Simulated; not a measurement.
# The self-interstitial N_i (4-fold void) in GaN (F-43m) at charge −3, part 2 of 2

Wanted: the geometry of N_i (4-fold void) at charge −3 in GaN (F-43m), and the states that it brings. We take a cell of 54 host atoms with 1 N put in.

Plane-wave PAW DFT, r2SCAN and HSE06; relaxation and single points of a defect supercell at fixed charge in a uniform background.

So far: The starting structure; Relaxing the atoms, r2SCAN.

### Step 3. Levels and charges at this geometry

Level of this step: plane-wave PAW DFT, r2SCAN; single point of a supercell at fixed charge in a uniform background; PAW set soft_1.

This run also reports how far each state near the gap is spread, and the spin density at the nuclei.

Input file qm3_M2.semi/input.yaml:

```yaml
crystal:
  checkpoint: "../qm3_M2.relax.run"
  host: checkpoint
total_charge: -3
basis:
  ecutwfc: 500
  xc_grid: 2
hamiltonian:
  xc: r2scan
  pseudopotentials: { kind: paw, paw: { folder: soft_1 } }
kpoints:
  mp_grid: { grid: [2, 2, 2], shift: [0.5, 0.5, 0.5] }
magnetization:
  spin_polarized: true
  initial_magnetization: 2
  spin_locking: { lock_magnetization: hard }
scf:
  occupations: { method: fixed }
  max_iter: 60
output:
  forces: true
  charged_corrections:
    epsilon: 6.0
    static_epsilon: 10.56
    defect_position: [0.166667, 0.833333, 0.833333]
  eigenvalues: true
  eigenstates: { localisation: true }
  efg: {}
checkpoint:
  read: "../qm3_M2.relax.run"
  write: "../qm3_M2.semi.run"
  compress: false
  write_wavefunctions: false
  write_every: 100000
```

The run is started by

```console
$ dft run input.yaml --threads 32 --pin off --max-ram 84787MiB --backend cuda --events-out ev --progress --plain --runs-dir out --max-vram 78GiB
```

Numbers of over 12 decimals in the logs are rounded to 6 here.

What it wrote:

```text
[...]
crystal.checkpoint: the structure is that of <dir>, a `relax` run, at its step 12: its result, under r2scan at a charge of -3 e; 55 atoms read, 0 with a starting moment; crystal.structure_sha256 for this input is
[...]
device memory: the entry about to start is reckoned to put 18.6 GiB on a device that reports 182.5 GiB free (of which the cap on the GPU budget leaves the run 78.0 GiB)
GPU FFT provider: cuFFT
GPU libraries: cuBLAS 13.8.1, cuFFT 12.4.0, cuSOLVER 12.3.2
GPU matrix products: emulated (plane waves: as basis.precision tells), large ones in fixed point in workspaces of 1.00 GiB
Crystal: 55 atoms, lattice volume = 614.353 Å³
Basis set: ecut = 500 eV, 15593 PW (Γ), exchange–correlation on 144×144×144 points (8 copies of the dense FFT grid, shifted against one another)
Bands: 303, of which v1, the nominal top of the filled ones, is band 247 counted from 1 (246 counted from 0)
Symmetry: 1 space group operations
[...]
k-points: 4 of 8 (time reversal used)
[...]
Stability of the state it starts from, as read at its close in the collinear treatment: not read, because the mixer in use, unlike msr1, does not test its closes by its own steps (another_mixer); its run was given moments
Starting moments: Σ|m| = 2 μB on 55 of 55 sites; this step starts from the density that it was given
[...]
GPU buffer pool allocated for 373248 grid points (all kernels)
GPU transforms: local potential and band sums: pruned to the plane-wave sphere, on 72×72×72
[...]
SCF iter   1: F=—  HF=-113102.654701 eV  |Δ(HF+E_count)|=         —  Δρ=1.42e-6 (↑1.40e-6 ↓1.42e-6)  dr2=2.45e-8  dr2_τ=1.90e-10  dr2_m=1.20e-11  M=2.000 μB ∫|m|=2.210 μB  Hψ=5974
[...]
SCF iter   2: F=-113102.654701 eV  HF=-113102.654701 eV  |Δ(HF+E_count)|=   3.64e-8  Δρ=1.14e-6 (↑1.14e-6 ↓1.13e-6)  dr2=1.63e-8  dr2_τ=1.13e-10  dr2_m=1.14e-12  M=2.000 μB ∫|m|=2.210 μB  Hψ=4432
SCF 1 converged in 2 iterations: F = -113102.654701 eV  dr2 = 1.63e-8
[...]
this state was not tested for a lower state beside it, because the mixer in use, unlike msr1, does not test its closes by its own steps (another_mixer; see scf.mixing.algorithm and scf.lower_state_search)
SCF converged after 2 iterations
Magnetization: 2.0000 μB (248.0000 up, 246.0000 down)
Absolute magnetization: 2.1777 μB (∫|ρ↑−ρ↓|, with the PAW one-centre terms)
[...]
Per-site moments (μB) at R_I (Å): [(0.00192474, 0.797794), (0.021118, 0.804511), (0.0033742, 0.801782), [... 6 left out ...]
Free energy (F): -113102.654701 eV
[...]
Internal energy: -113102.654701 eV  (E = F + TS)
E sigma→0 (E₀):  -113102.654701 eV
Fermi energy:    12.877669 (↑ 13.336203, ↓ 10.752810) eV
[...]
--- Forces (eV/Å), atoms counted from 1 ---
  atom   1  Ga    -0.00018544    -0.00033516    -0.00021370
  atom   2  N     -0.00027778    -0.00054020    -0.00109363
  [... 2 atoms left out ...]
  atom   5  Ga    -0.00573934     0.00092711    -0.00079201
  atom   6  N      0.00174762    -0.00132339     0.00004721
  [... 49 more lines of this table ...]
  max |Σ_I F_I| component: 3.16e-3 eV/Å
--- PAW observables at the nuclei: V_zz in 10²¹ V/m², potentials from the cell's mean, atoms counted from 1 ---
  atom   1  Ga V_zz =    -3.372923   η = 0.1591   by run symmetry: allowed
            electrostatic potential = -4135.315422 V   contact ρ = 191347.136865 e/Å³   contact ρ_s (e/Å³): all electrons +0.621059, valence +0.612203
  [...]
--- Charged-cell corrections in eV (Makov–Payne, q = -3.000 e, ε = 6.000 of the electrons, 10.560 with the ions) ---
[...]
E_corr1          = +3.669272  (monopole, q²α_M/2εL)
  F Makov-Payne    = n/a  (the rows are of the electrons' constant alone; dft place-levels tells what screens the charge)
[...]
--- Band table (eV; the first three rows and the last of 8) ---
[...]
```

It took 4.9 s on 1 × NVIDIA GB200 with 32 threads of Arm Neoverse V2, shared host; peak memory 3.1 GiB.

From eigenstates.tsv, first k-point; energies on the run's zero. The participation number counts the atoms that a state is spread over, of 55; bands count from 0.

| spin | band | energy (eV) | occupation | participation | largest share on | share |
| --- | --- | --- | --- | --- | --- | --- |
| down | 240 | 9.282 | 1.00 | 29.8 | N54 | 0.07 |
| down | 241 | 9.574 | 1.00 | 30.6 | N55 | 0.06 |
| down | 242 | 9.784 | 1.00 | 20.0 | N18 | 0.10 |
| down | 243 | 10.071 | 1.00 | 6.4 | N55 | 0.29 |
| down | 244 | 10.529 | 1.00 | 6.5 | N55 | 0.27 |
| down | 245 | 10.671 | 1.00 | 6.7 | N18 | 0.25 |
| down | 246 | 12.419 | 0.00 | 52.5 | N10 | 0.02 |
| down | 247 | 13.881 | 0.00 | 45.1 | Ga53 | 0.04 |
| down | 248 | 14.091 | 0.00 | 51.9 | Ga53 | 0.03 |
| down | 249 | 14.159 | 0.00 | 44.1 | N18 | 0.06 |
| down | 250 | 14.360 | 0.00 | 20.0 | N18 | 0.14 |
| up | 242 | 9.529 | 1.00 | 10.6 | N55 | 0.17 |
| up | 243 | 9.700 | 1.00 | 16.9 | N18 | 0.13 |
| up | 244 | 10.183 | 1.00 | 7.6 | N18 | 0.24 |
| up | 245 | 10.319 | 1.00 | 6.6 | N55 | 0.26 |
| up | 246 | 12.290 | 1.00 | 49.6 | N18 | 0.05 |
| up | 247 | 12.574 | 1.00 | 4.9 | N18 | 0.31 |
| up | 248 | 13.828 | 0.00 | 47.7 | Ga17 | 0.04 |
| up | 249 | 14.006 | 0.00 | 49.5 | Ga53 | 0.03 |
| up | 250 | 14.140 | 0.00 | 48.8 | Ga27 | 0.04 |
| up | 251 | 14.410 | 0.00 | 45.1 | Ga19 | 0.04 |
| up | 252 | 14.436 | 0.00 | 45.3 | Ga17 | 0.04 |

Under r2SCAN at the first k-point of a 2×2×2 shifted mesh, the highest filled state is spin up, spread over 5 of 55 atoms, and the lowest empty one, 0.15 eV below it, is spin down, spread over 53 of 55 atoms.

The largest moments in the atoms' spheres: N18 0.36, N55 0.36, N54 0.07, N36 0.07, N52 0.03, N48 0.03 μB.

Isotropic hyperfine couplings from the contact spin densities (Fermi contact term with core polarisation, no dipolar part), the largest:

| atom | isotope | distance from the centre (Å) | contact spin density (e/Å³) | A (MHz) |
| --- | --- | --- | --- | --- |
| Ga53 | 69Ga | 3.98 | 1.18 | 94.1 |
| Ga27 | 69Ga | 5.03 | 1.18 | 93.7 |
| Ga45 | 69Ga | 6.72 | 1.15 | 91.6 |
| Ga9 | 69Ga | 5.02 | 1.13 | 90.0 |
| Ga39 | 69Ga | 5.02 | 1.06 | 84.4 |
| Ga43 | 69Ga | 5.03 | 1.06 | 84.3 |
| Ga21 | 69Ga | 3.86 | 1.04 | 82.7 |
| Ga25 | 69Ga | 3.87 | 1.04 | 82.7 |
| Ga29 | 69Ga | 5.03 | 1.01 | 80.7 |
| Ga33 | 69Ga | 5.03 | 1.01 | 80.6 |

### Step 4. Single point, HSE06

Exact exchange opens the gap and lessens the self-interaction that spreads bound carriers; this run is a single point, since a relaxation would cost many times more. This run also reports how far each state near the gap is spread, and the spin density at the nuclei.

qm3_M2.hybm/input.yaml, as its differences from qm3_M2.semi/input.yaml of step 3:

```diff
@@ -5,6 +5,6 @@
 basis:
-  ecutwfc: 500
+  ecutwfc: 420
   xc_grid: 2
 hamiltonian:
-  xc: r2scan
+  xc: hse06
   pseudopotentials: { kind: paw, paw: { folder: soft_1 } }
@@ -29,4 +29,3 @@
 checkpoint:
-  read: "../qm3_M2.relax.run"
-  write: "../qm3_M2.semi.run"
+  write: "../qm3_M2.hybm.run"
   compress: false
```

What it wrote:

```text
[...]
davidson cushion auto → on  (no smearing: the cushion is to keep the highest requested band from converging to the state above it; pin scf.eigensolver.cushion to override)
[...]
Crystal: 55 atoms, lattice volume = 614.353 Å³
Basis set: ecut = 420 eV, 12039 PW (Γ), exchange–correlation on 128×128×128 points (8 copies of the dense FFT grid, shifted against one another)
Bands: 303, of which v1, the nominal top of the filled ones, is band 247 counted from 1 (246 counted from 0)
Symmetry: 1 space group operations
[...]
k-points: 4 of 8 (time reversal used)
[...]
Starting moments: Σ|m| = 2 μB on 2 of 55 sites
[...]
iter 1 solved again at ethr=1.35e-2 eV; its pass at ethr=1.00e-1 eV (dr2=6.68e1 eV) is discarded
[...]
Per-site moments (μB) at R_I (Å): [(0.00173264, 0.797794), (0.018492, 0.804511), (0.00330497, 0.801782), [... 6 left out ...]
Free energy (F): -112885.573652 eV
Frozen-core exchange: fock
[...]
Internal energy: -112885.573652 eV  (E = F + TS)
E sigma→0 (E₀):  -112885.573652 eV
Fermi energy:    13.038859 (↑ 13.425650, ↓ 10.266823) eV
[...]
--- Forces (eV/Å), atoms counted from 1 ---
  atom   1  Ga    -0.02273367     0.00094614     0.00106112
  atom   2  N      0.00825510    -0.00638997    -0.00683158
  [... 2 atoms left out ...]
  atom   5  Ga    -0.00966882    -0.01045792     0.01170848
  atom   6  N     -0.01250072     0.02012216    -0.00123110
  [... 49 more lines of this table ...]
  max |Σ_I F_I| component: 5.57e-4 eV/Å
[...]
atom   1  Ga V_zz =    -3.457004   η = 0.1775   by run symmetry: allowed
[...]
E_corr1          = +3.669272  (monopole, q²α_M/2εL)
[...]
--- Band table (eV; the first three rows and the last of 8) ---
[...]
[key lines of the parts left out:]
Magnetization: 2.0000 μB (248.0000 up, 246.0000 down)
```

Run time: 29 s. Hardware: 1 × NVIDIA GB200 with 32 threads; peak memory 4.2 GiB; 4.1 min of CPU time.

Under HSE06 at a 2×2×2 shifted mesh the largest force component on this structure is 0.08 eV/Å.

Under HSE06 at the first k-point of a 2×2×2 shifted mesh, the highest filled state is spin up, spread over 53 of 55 atoms, and the lowest empty one, 0.27 eV above it, is spin down, spread over 53 of 55 atoms.

The largest moments in the atoms' spheres: N18 0.37, N55 0.37, N54 0.07, N36 0.07, N52 0.02, N48 0.02 μB.

Isotropic hyperfine couplings from the contact spin densities (Fermi contact term with core polarisation, no dipolar part), the largest:

```csv
atom,isotope,distance from the centre (Å),contact spin density (e/Å³),A (MHz)
Ga9,69Ga,5.02,1.04,83.1
Ga27,69Ga,5.03,1.04,83.0
Ga45,69Ga,6.72,1.01,80.4
Ga53,69Ga,3.98,0.949,75.7
Ga39,69Ga,5.02,0.936,74.6
```

From the caveats of place-levels on the HSE06 run of this state at a 2×2×2 shifted mesh, each cut to its opening words:

- charge −3 (2 μB): how wide its charge is, is not read beside other atoms or cores, and a band state would take no correction
- charge −3 (2 μB): its alignment with the host at atomic sites is doubtful: the mean over the far sites moves by +0.1460 eV from their farther parts to their nearer, more than [...]
- charge −3 (2 μB): the far atoms show a dipole or second moment of the defect's charge, for which the correction takes or leaves out 0.407 eV: further moments aren't read, and [...]
- charge −3 (2 μB): it set out from the moments of a save, which an earlier run chose
- charge −3 (2 μB): flagged: stability check not made

### Step 5. Outcome

| Property | Result |
| --- | --- |
| charge | −3 |
| total moment | 2.00 μB, locked in the input |
| energy over the lowest state of this charge, uncorrected | 0.47 eV |
| energy gained in the first finished relaxation of this state as set up | 6.24 eV, from the start as set up |
| largest displacement from the places given at the start (r2SCAN) | 1.12 Å |
| neighbours of N55 (r2SCAN) | Ga 1.78, Ga 1.94, Ga 1.94, N 2.13, N 2.35, N 2.57, N 2.57 Å |
| highest filled state at the first k-point (r2SCAN, 2×2×2 shifted mesh) | spin up, spread over 5 of 55 atoms |
| lowest empty state at the first k-point (r2SCAN, 2×2×2 shifted mesh) | 0.15 eV below it, spin down, spread over 53 of 55 atoms |
| largest moment in an atom's sphere (r2SCAN, 2×2×2 shifted mesh) | 0.36 μB on N18, 2.7 Å from the centre; 1 other comes within a tenth of that |
| largest contact hyperfine coupling (r2SCAN, 2×2×2 shifted mesh) | 94 MHz (69Ga, Ga53) |
| highest filled state at the first k-point (HSE06, 2×2×2 shifted mesh) | spin up, spread over 53 of 55 atoms |
| lowest empty state at the first k-point (HSE06, 2×2×2 shifted mesh) | 0.27 eV above it, spin down, spread over 53 of 55 atoms |
| largest moment in an atom's sphere (HSE06, 2×2×2 shifted mesh) | 0.37 μB on N18, 2.7 Å from the centre; 1 other comes within a tenth of that |

What this shows: At charge −3 the cell relaxes by 6.24 eV from its start (a figure that depends in part on that start) in its first finished relaxation; after the last one (r2SCAN) atoms stand up to 1.12 Å from the places given at the start; at the first k-point (r2SCAN, 2×2×2 shifted mesh) the highest filled state is spread over 5 of 55 atoms and the lowest empty one lies 0.15 eV below it. place-levels (HSE06) holds charge −3 at 0 μB (lowest) and 2 μB (0.13 eV over the lowest), and puts (−2/−3) at 7.85 eV (with band filling) above the valence top, with a gap of 3.00 eV. Another run of this charge, with another spin or start, lies 0.47 eV lower under HSE06 at a 2×2×2 shifted mesh, so this is not the ground state. The energy fell by 6.236 eV from the randomly displaced start; against the sites as typed, N18 ends farthest off, by 1.12 Å, once the mean shift is taken out. N55 ends 0.85 Å from where it was put, so the defect's name tells the start alone. Keep in mind (r2SCAN results): r2SCAN makes the gap too small and tends to spread out bound carriers.

[Logs are printed without paths, hosts, clocks, repeated set-up lines and the standing remarks that a program may print on its own settings, such as how far it seeks lower states.]

[Hosts, paths, dates, database ids (printed as entryN), source tags and the programs' standing remarks are cut or masked in the printed files.]

[A defect's name tells the site on which it was built; relaxed atoms can leave that site.]

[For some hosts the program warned that the k-mesh of the response run may be too coarse for force constants and the static dielectric constant; such warnings are not shown here.]
